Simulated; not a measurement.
## The substitutional impurity In_Ga in GaN (P6_3mc) at charge 0

Wanted: the geometry of In_Ga at charge 0 in GaN (P6_3mc), and the states that it brings. We take a cell of 72 host atoms with 1 Ga taken out and 1 In put in.

Main program and level: unnamed code; plane-wave PAW DFT, r2SCAN; relaxation and single points of a defect supercell.

### Step 1. The structure

The cell holds 72 atoms: 35 Ga, 36 N and 1 In. Its edges and angles: a = 9.550 Å, b = 9.550 Å, c = 10.368 Å, α = 90.0°, β = 90.0°, γ = 120.0°. It derives from GaN (space group P6_3mc). Nearest the centre at fractional (0.444, 0.556, 0.500): In34 at 0.00 Å, N11 at 1.95 Å, N43 at 1.95 Å, N35 at 1.95 Å, N40 at 1.95 Å, Ga9 at 3.18 Å, Ga13 at 3.18 Å, Ga41 at 3.18 Å.

Coordinates:

```xyz
72
Lattice="9.5498 0.0000 0.0000 -4.7749 8.2704 0.0000 0.0000 0.0000 10.3677" Properties=species:S:1:pos:R:3 pbc="T T T"
Ga    1.5916    0.9189    2.5873
Ga    0.0000    1.8379    5.1792
N     1.5916    0.9189    4.5405
N     0.0000    1.8379    1.9486
Ga    1.5916    0.9189    7.7711
Ga    0.0000    1.8379   10.3630
N     1.5916    0.9189    9.7243
N     0.0000    1.8379    7.1324
Ga    0.0000    3.6757    2.5873
Ga   -1.5916    4.5947    5.1792
N     0.0000    3.6757    4.5405
N    -1.5916    4.5947    1.9486
Ga    0.0000    3.6757    7.7711
Ga   -1.5916    4.5947   10.3630
N     0.0000    3.6757    9.7243
N    -1.5916    4.5947    7.1324
Ga   -1.5916    6.4325    2.5873
Ga   -3.1833    7.3515    5.1792
N    -1.5916    6.4325    4.5405
N    -3.1833    7.3515    1.9486
Ga   -1.5916    6.4325    7.7711
Ga   -3.1833    7.3515   10.3630
N    -1.5916    6.4325    9.7243
N    -3.1833    7.3515    7.1324
Ga    4.7749    0.9189    2.5873
Ga    3.1833    1.8379    5.1792
N     4.7749    0.9189    4.5405
N     3.1833    1.8379    1.9486
Ga    4.7749    0.9189    7.7711
Ga    3.1833    1.8379   10.3630
N     4.7749    0.9189    9.7243
N     3.1833    1.8379    7.1324
Ga    3.1833    3.6757    2.5873
In    1.5916    4.5947    5.1792
N     3.1833    3.6757    4.5405
N     1.5916    4.5947    1.9486
Ga    3.1833    3.6757    7.7711
Ga    1.5916    4.5947   10.3630
N     3.1833    3.6757    9.7243
N     1.5916    4.5947    7.1324
Ga    1.5916    6.4325    2.5873
Ga    0.0000    7.3515    5.1792
N     1.5916    6.4325    4.5405
N     0.0000    7.3515    1.9486
Ga    1.5916    6.4325    7.7711
Ga    0.0000    7.3515   10.3630
N     1.5916    6.4325    9.7243
N     0.0000    7.3515    7.1324
Ga    7.9582    0.9189    2.5873
Ga    6.3665    1.8379    5.1792
N     7.9582    0.9189    4.5405
N     6.3665    1.8379    1.9486
Ga    7.9582    0.9189    7.7711
Ga    6.3665    1.8379   10.3630
N     7.9582    0.9189    9.7243
N     6.3665    1.8379    7.1324
Ga    6.3665    3.6757    2.5873
Ga    4.7749    4.5947    5.1792
N     6.3665    3.6757    4.5405
N     4.7749    4.5947    1.9486
Ga    6.3665    3.6757    7.7711
Ga    4.7749    4.5947   10.3630
N     6.3665    3.6757    9.7243
N     4.7749    4.5947    7.1324
Ga    4.7749    6.4325    2.5873
Ga    3.1833    7.3515    5.1792
N     4.7749    6.4325    4.5405
N     3.1833    7.3515    1.9486
Ga    4.7749    6.4325    7.7711
Ga    3.1833    7.3515   10.3630
N     4.7749    6.4325    9.7243
N     3.1833    7.3515    7.1324
```

Screening for the image-charge correction: ε∞ = (5.83, 5.83, 6.02), ε0 = (10.10, 10.10, 11.19), computed on the host (DFPT, PBEsol, on the r2SCAN cell), and a cell off the functional's own equilibrium shifts the ionic part.

The cell's shortest repeat is 9.5 Å.

### Step 2. Relaxing the atoms, r2SCAN

Each atom starts 0.05 Å or so off its site in a random direction: a symmetric start keeps its symmetry, and would miss off-centre moves and Jahn–Teller distortions. Forces are taken at one point at (¼, ¼, ¼).

File q0.relax/input.yaml:

```yaml
crystal:
  lattice:
    - [3.18327254, 0.0, 0.0]
    - [-1.59163627, 2.75679489, 0.0]
    - [0.0, 0.0, 5.18383161]
  atoms:
    - { symbol: Ga, position: [0.66666667, 0.33333333, 0.49910624] }
    - { symbol: Ga, position: [0.33333333, 0.66666667, 0.99910624] }
    - { symbol: "N", position: [0.66666667, 0.33333333, 0.87589376] }
    - { symbol: "N", position: [0.33333333, 0.66666667, 0.37589376] }
  supercell: [3, 3, 2]
  defects: [{ substitution: { at: 33, symbol: In } }]
basis:
  ecutwfc: 500
  xc_grid: 2
hamiltonian:
  xc: r2scan
  pseudopotentials: { kind: paw, paw: { folder: soft_1 } }
kpoints:
  mp_grid: { grid: [1, 1, 1], shift: [0.25, 0.25, 0.25] }
scf:
  occupations: { method: fixed }
  max_iter: 60
output:
  forces: true
  charged_corrections: { epsilon: [5.83, 5.83, 6.02], static_epsilon: [10.1, 10.1, 11.19] }
relax:
  f_tol: 0.02
  max_steps: 80
  random_displacement: { amplitude: 0.05, seed: 99 }
checkpoint:
  write: "../q0.relax.run"
  compress: false
  write_wavefunctions: true
  write_every: 100000
```

Launch:

```console
$ dft run input.yaml --threads 8 --pin off --max-ram 15073MiB --backend cpu --events-out ev --progress --plain --runs-dir out
```

Numbers of over 12 decimals in the logs are rounded to 6 here.

Log:

```text
[... repeated set-up lines and file paths are left out, and long positions are rounded to six places ...]
Engine: dft, aarch64-unknown-linux-gnu
Pseudopotentials: kind: paw
Pseudopotential: Ga, paw, valence charge 13, recommended cutoff 500 eV (meta_gga), soft_1/Ga.paw
Pseudopotential: N, paw, valence charge 5, recommended cutoff 500 eV (meta_gga), soft_1/N.paw
Pseudopotential: In, paw, valence charge 13, recommended cutoff 500 eV (meta_gga), soft_1/In.paw
Functional definition: r2SCAN
  parameter k0 = 0.174
  parameter k1 = 0.065
  parameter a1 = 4.9479
  exchange = r2scan_x(k0 = k0, k1 = k1, a1 = a1)
  correlation = r2scan_c
Crystal: 72 atoms, lattice volume = 818.845 Å³
Basis set: ecut = 500 eV, 20899 PW (Γ), exchange–correlation on 144×144×160 points (8 copies of the dense FFT grid, shifted against one another)
Bands: 396, of which v1, the nominal top of the filled ones, is band 324 counted from 1 (323 counted from 0)
Symmetry: 1 space group operations
k-points: 1
Non-local potential: Ga, projectors of the file, l = 0: 2, l = 1: 2, l = 2: 3, l = 3: 1
Non-local potential: N, projectors of the file, l = 0: 2, l = 1: 2, l = 2: 1
Non-local potential: In, projectors of the file, l = 0: 2, l = 1: 2, l = 2: 2, l = 3: 1
PAW form: soft (Blöchl's): semilocal exchange-correlation on the pseudo side does not see the compensation charge
PAW frozen core: Ga, regenerated for the run's functional (the file was generated under x = pbe(κ = 0.804, μ = 0.219515), c = pbe(β = 0.066725))
PAW frozen core: N, regenerated for the run's functional (the file was generated under x = pbe(κ = 0.804, μ = 0.219515), c = pbe(β = 0.066725))
PAW frozen core: In, regenerated for the run's functional (the file was generated under x = pbe(κ = 0.804, μ = 0.219515), c = pbe(β = 0.066725))
PAW one-centre angular grid: Ga, 590 points (default); XC on 160 Gauss nodes
PAW one-centre angular grid: N, 302 points (default); XC on 160 Gauss nodes
PAW one-centre angular grid: In, 590 points (default); XC on 160 Gauss nodes
Initial density: superposition of atomic densities (chi_scale 0.1, normalization cell, long waves kept (reshape's long-wave potential 0.05 eV rms))
Initial wavefunctions: pseudopotential atomic-orbital guess
Functional: x = r2scan, c = r2scan; τ floored in thin density (d = 2e-4 eV/Å³)
SCF iter   1: F=—  HF=-152185.860020 eV  |F-HF|=—  |Δ(HF+E_count)|=         —  Δρ=1.16e-1  dr2=8.96e1  dr2_τ=1.06e1  ethr=3.10e-3  ⟨swp⟩=4.0  Hψ=1043  notcnv=0  defer=67
preconditioner: auto → Resta (q_TF=auto, 2.624 Å⁻¹)  ε∞=4.4  [insulator: Δε(μ)=4.446 eV  Ē_g=17.887 eV  n_scr=236 (ndim 8)  ℏωp=33.0 eV  f_vac=0.000  ε∞_Penn≈4.4]
SCF iter   2: F=—  HF=-152167.174885 eV  |F-HF|=—  |Δ(HF+E_count)|=    1.87e1  Δρ=5.13e-2  dr2=1.21e1  dr2_τ=1.35e0  ethr=3.10e-3  ⟨swp⟩=3.0  Hψ=764  notcnv=0  defer=70
SCF iter   3: F=—  HF=-152168.591416 eV  |F-HF|=—  |Δ(HF+E_count)|=    1.42e0  Δρ=1.78e-2  dr2=1.97e0  dr2_τ=1.34e-1  ethr=1.87e-3  ⟨swp⟩=2.0  Hψ=333  notcnv=0  defer=69
SCF iter   4: F=—  HF=-152168.510647 eV  |F-HF|=—  |Δ(HF+E_count)|=   8.08e-2  Δρ=3.37e-3  dr2=6.91e-2  dr2_τ=4.29e-3  ethr=3.04e-4  ⟨swp⟩=2.0  Hψ=439  notcnv=0  defer=70
SCF iter   5: F=—  HF=-152168.562218 eV  |F-HF|=—  |Δ(HF+E_count)|=   5.16e-2  Δρ=2.31e-3  dr2=2.73e-2  dr2_τ=1.28e-3  ethr=1.07e-5  ⟨swp⟩=3.0  Hψ=656  notcnv=0  defer=70
SCF iter   6: F=—  HF=-152168.540207 eV  |F-HF|=—  |Δ(HF+E_count)|=   2.20e-2  Δρ=3.64e-4  dr2=1.26e-3  dr2_τ=5.46e-5  ethr=4.22e-6  ⟨swp⟩=2.0  Hψ=655  notcnv=0  defer=70
SCF iter   7: F=—  HF=-152168.540994 eV  |F-HF|=—  |Δ(HF+E_count)|=   7.87e-4  Δρ=1.27e-4  dr2=1.25e-4  dr2_τ=1.31e-5  ethr=1.95e-7  ⟨swp⟩=2.0  Hψ=710  notcnv=0  defer=69
SCF iter   8: F=—  HF=-152168.541026 eV  |F-HF|=—  |Δ(HF+E_count)|=   3.20e-5  Δρ=5.89e-5  dr2=2.80e-5  dr2_τ=2.93e-6  ethr=1.93e-8  ⟨swp⟩=2.0  Hψ=654  notcnv=0  defer=69
SCF iter   9: F=-152168.541024 eV  HF=-152168.541025 eV  |F-HF|=9.39e-7  |Δ(HF+E_count)|=   8.03e-7  Δρ=1.74e-5  dr2=2.39e-6  dr2_τ=2.76e-7  ethr=1.54e-9  ⟨swp⟩=4.0  Hψ=1156  notcnv=0
SCF 1 converged in 9 iterations: F = -152168.541024 eV  dr2 = 2.39e-6
  greatest PAW one-centre occupation: 0.994 electrons in one spin orbital (limit 2), on the Ga atom at site 65 (counted from 0), in its partial waves of l = 2
relax step   1: F+E_penalty+E_count = -152168.54102425 eV  Δ(F+E_penalty+E_count) = +0.000e0 eV  max|allowed force component| = 5.696e0 eV/Å  Δτ_max = 0.0000 Å  (9 SCF iters, dr2 threshold 1.00e-5 eV, accepted)
[... the SCF cycles and remarks between the steps are left out from here to the last step ...]
relax step   2: F+E_penalty+E_count = -152171.18647435 eV  Δ(F+E_penalty+E_count) = -2.645e0 eV  max|allowed force component| = 1.411e0 eV/Å  Δτ_max = 0.1788 Å  (6 SCF iters, dr2 threshold 1.00e-4 eV, accepted)
relax step   3: F+E_penalty+E_count = -152171.67995773 eV  Δ(F+E_penalty+E_count) = -4.935e-1 eV  max|allowed force component| = 1.459e-1 eV/Å  Δτ_max = 0.0586 Å  (6 SCF iters, dr2 threshold 1.00e-4 eV, accepted)
relax step   4: F+E_penalty+E_count = -152171.68588312 eV  Δ(F+E_penalty+E_count) = -5.925e-3 eV  max|allowed force component| = 4.785e-2 eV/Å  Δτ_max = 0.0121 Å  (6 SCF iters, dr2 threshold 1.33e-6 eV, accepted)
relax step   5: F+E_penalty+E_count = -152171.68520339 eV  Δ(F+E_penalty+E_count) = +6.797e-4 eV  max|allowed force component| = 4.282e-2 eV/Å  Δτ_max = 0.0113 Å  (6 SCF iters, rejected (line search))
SCF iter   1: F=—  HF=-152171.683529 eV  |F-HF|=—  |Δ(HF+E_count)|=         —  Δρ=8.42e-4  dr2=2.03e-3  dr2_τ=8.17e-3  ethr=3.20e-6  ⟨swp⟩=5.0  Hψ=897  notcnv=0  defer=70
SCF iter   2: F=—  HF=-152171.685777 eV  |F-HF|=—  |Δ(HF+E_count)|=   2.25e-3  Δρ=4.41e-4  dr2=5.62e-4  dr2_τ=1.06e-5  ethr=3.13e-7  ⟨swp⟩=2.0  Hψ=758  notcnv=0  defer=70
SCF iter   3: F=—  HF=-152171.685818 eV  |F-HF|=—  |Δ(HF+E_count)|=   4.11e-5  Δρ=6.85e-5  dr2=2.92e-5  dr2_τ=3.94e-6  ethr=8.68e-8  ⟨swp⟩=2.0  Hψ=648  notcnv=0  defer=66
SCF iter   4: F=—  HF=-152171.686347 eV  |F-HF|=—  |Δ(HF+E_count)|=   5.29e-4  Δρ=3.32e-5  dr2=8.42e-6  dr2_τ=1.31e-6  ethr=4.50e-9  ⟨swp⟩=2.0  Hψ=654  notcnv=0  defer=66
SCF iter   5: F=—  HF=-152171.686346 eV  |F-HF|=—  |Δ(HF+E_count)|=   4.93e-7  Δρ=1.06e-5  dr2=7.93e-7  dr2_τ=6.53e-8  ethr=1.30e-9  ⟨swp⟩=2.0  Hψ=653  notcnv=0  defer=66
SCF iter   6: F=-152171.686347 eV  HF=-152171.686347 eV  |F-HF|=9.08e-9  |Δ(HF+E_count)|=   2.25e-7  Δρ=2.30e-6  dr2=2.76e-8  dr2_τ=1.54e-9  ethr=1.54e-11  ⟨swp⟩=2.0  Hψ=1372  notcnv=0
SCF 6 converged in 6 iterations: F = -152171.686347 eV  dr2 = 2.76e-8
relax step   6: F+E_penalty+E_count = -152171.68634670 eV  Δ(F+E_penalty+E_count) = -4.636e-4 eV  max|allowed force component| = 3.743e-3 eV/Å  Δτ_max = 0.0039 Å  (6 SCF iters, accepted)
NSCF: frozen V_eff on 1 k-points
the band table was solved once a step of the walk had ended and its energy, with any forces and stress, was formed, with the checks that follow a solve (1506 applications of the Hamiltonian). They found nothing against the state; [...]
iter 1 solved again at ethr=4.26e-12 eV; its pass at ethr=3.10e-3 eV (dr2=2.76e-8 eV) is discarded
SCF iter   1: F=—  HF=-152171.686347 eV  |F-HF|=—  |Δ(HF+E_count)|=         —  Δρ=2.30e-6  dr2=2.75e-8  dr2_τ=1.55e-9  ethr=4.26e-12  ⟨swp⟩=3.0  Hψ=1432  notcnv=0
SCF iter   2: F=-152171.686347 eV  HF=-152171.686347 eV  |F-HF|=1.20e-8  |Δ(HF+E_count)|=   1.45e-8  Δρ=1.37e-6  dr2=9.83e-9  dr2_τ=3.06e-10  ethr=4.25e-12  ⟨swp⟩=3.0  Hψ=1047  notcnv=0
SCF 7 converged in 2 iterations: F = -152171.686347 eV  dr2 = 9.83e-9
NSCF: frozen V_eff on 1 k-points
the band table was solved once a step of the walk had ended and its energy, with any forces and stress, was formed, with the checks that follow a solve (1130 applications of the Hamiltonian). They found nothing against the state; [...]
SCF converged after 2 iterations
Free energy (F): -152171.686347 eV
Harris-Foulkes:  -152171.686347 eV  (|F-HF|=1.20e-8)
Internal energy: -152171.686347 eV  (E = F + TS)
E sigma→0 (E₀):  -152171.686347 eV
Fermi energy:    9.311309 eV
--- Per-component energies (eV) ---
  E_band       = -454.076320
  E_kinetic    = 8776.280767
  E_local      = -50576.921615  (includes V_loc(G=0)·N_el)
  E_nonlocal   = -1490.881496
  E_hartree    = 31891.555613
  E_xc         = -4249.506450
  E_vxc        = -5084.062356  (∫ρ·V_xc dr)
  E_paw        = -79320.233623  (= ΣΔE_a)
  E_vpaw       = -16139.985025  (= ΣTr[D̂ρ^β])
  E_aug_tail   = 0.000723  (compensation charges beyond the density's cutoff)
  E_vtau       = 278.382299  (kinetic-family band-sum trace: ∫τ·v_τ [+ j·A + Jᵃ·Aᵃ] dr)
  E_ewald      = -57179.024195
  E_core_change = -22.956070  (= ΣΔE_core)
  E_smearing   = -0.000000  (= −TS)
  E_closure    = 0.000000  (closes the sum)
  Σ components = -152171.686347   (vs F -152171.686347, Δ=0.00e0)
--- Forces (eV/Å), atoms counted from 1 ---
  atom   1  Ga    -0.00096450     0.00046868    -0.00010461
  atom   2  Ga    -0.00095214     0.00230986    -0.00026833
  [... 6 atoms left out ...]
  atom   9  Ga     0.00069560    -0.00061970     0.00156793
  [... 1 atom left out ...]
  atom  11  N     -0.00100440     0.00161246     0.00018388
  [... 1 atom left out ...]
  atom  13  Ga     0.00221305     0.00149418     0.00065478
  [... 19 atoms left out ...]
  atom  33  Ga    -0.00077888    -0.00018199     0.00343702
  atom  34  In     0.00047986     0.00008501     0.00082108
  atom  35  N      0.00177872     0.00072389     0.00034773
  [... 4 atoms left out ...]
  atom  40  N     -0.00049738     0.00027086     0.00015643
  atom  41  Ga     0.00007198    -0.00052752    -0.00065025
  [... 1 atom left out ...]
  atom  43  N     -0.00172285    -0.00172701     0.00067218
  [... 1 atom left out ...]
  atom  45  Ga    -0.00004063    -0.00089573     0.00003966
  [... 27 atoms left out ...]
  max |Σ_I F_I| component: 7.94e-3 eV/Å
--- Band table (eV) ---
  k-point 0: bands = ["-7.0133", "-6.8108", "-6.7890", "-6.7236", [... 388 left out ...] "18.7125", "18.7543", "18.8052", "19.0476"]
--- Relaxed structure (6 steps of the walk, 5 accepted, 0 SCFs on fresh bases) ---
  F+E_penalty+E_count = -152171.68634670 eV   max|allowed force component| = 3.743e-3 eV/Å
  atoms:
    - { symbol: Ga, position: [0.222566, 0.111233, 0.249830] }
    - { symbol: Ga, position: [0.108143, 0.220287, 0.499828] }
    [... 6 atoms left out ...]
    - { symbol: Ga, position: [0.219362, 0.443045, 0.246787] }
    [... 1 atom left out ...]
    - { symbol: N, position: [0.204710, 0.436011, 0.432925] }
    [... 1 atom left out ...]
    - { symbol: Ga, position: [0.220402, 0.443590, 0.753834] }
    [... 19 atoms left out ...]
    - { symbol: Ga, position: [0.557513, 0.443198, 0.246818] }
    - { symbol: In, position: [0.444123, 0.556558, 0.499673] }
    - { symbol: N, position: [0.563798, 0.436861, 0.433003] }
    [... 4 atoms left out ...]
    - { symbol: N, position: [0.444800, 0.555837, 0.703400] }
    - { symbol: Ga, position: [0.557656, 0.781336, 0.246801] }
    [... 1 atom left out ...]
    - { symbol: N, position: [0.564631, 0.795959, 0.432921] }
    [... 1 atom left out ...]
    - { symbol: Ga, position: [0.557076, 0.780266, 0.753835] }
    [... 27 atoms left out ...]
```

Elapsed: 1.9 min, on 8 threads of Arm Neoverse V1, shared host; peak memory 2.9 GiB.

Step by step:

```tsv
step	energy less that of the first step (eV)	largest force component (eV/Å)
1	0.0000	5.6960
2	-2.6454	1.4111
3	-3.1389	0.1459
4	-3.1449	0.0479
5	-3.1442	0.0428
6	-3.1453	0.0037
```

Relaxation step 5 was tried and not accepted.

The atoms that moved most (Å, from the sites as typed, ahead of the random displacement, the mean shift of all atoms taken out):

```tsv
atom	dx	dy	dz	length
N40	0.002	-0.002	0.157	0.157
N11	-0.127	-0.074	-0.055	0.157
N43	0.000	0.146	-0.055	0.157
N35	0.115	-0.067	-0.054	0.144
Ga37	0.018	-0.010	0.040	0.045
Ga13	-0.013	-0.011	0.041	0.045
Ga45	0.003	0.017	0.041	0.045
Ga33	0.025	-0.014	-0.031	0.043
```

The largest force component ends at 0.0037 eV/Å, within the tolerance of 0.02 eV/Å. The energy fell by 3.15 eV, counted from the randomly displaced start.

Neighbours of In34 at the end:

```tsv
atom	distance (Å)
N35	2.097
N43	2.097
N11	2.098
N40	2.112
Ga10	3.204
Ga42	3.205
N36	3.209
Ga66	3.210
Ga2	3.210
Ga26	3.212
Ga58	3.212
Ga41	3.214
Ga9	3.214
Ga45	3.220
Ga13	3.220
Ga33	3.223
```

(Continued in part 2 of 2.)

[Logs are printed without paths, hosts, clocks, repeated set-up lines and the standing remarks that a program may print on its own settings, such as how far it seeks lower states.]

[Hosts, paths, dates, database ids (printed as entryN), source tags and the programs' standing remarks are cut or masked in the printed files.]

[A defect's name tells the site on which it was built; relaxed atoms can leave that site.]

[For some hosts the program warned that the k-mesh of the response run may be too coarse for force constants and the static dielectric constant; such warnings are not shown here.]
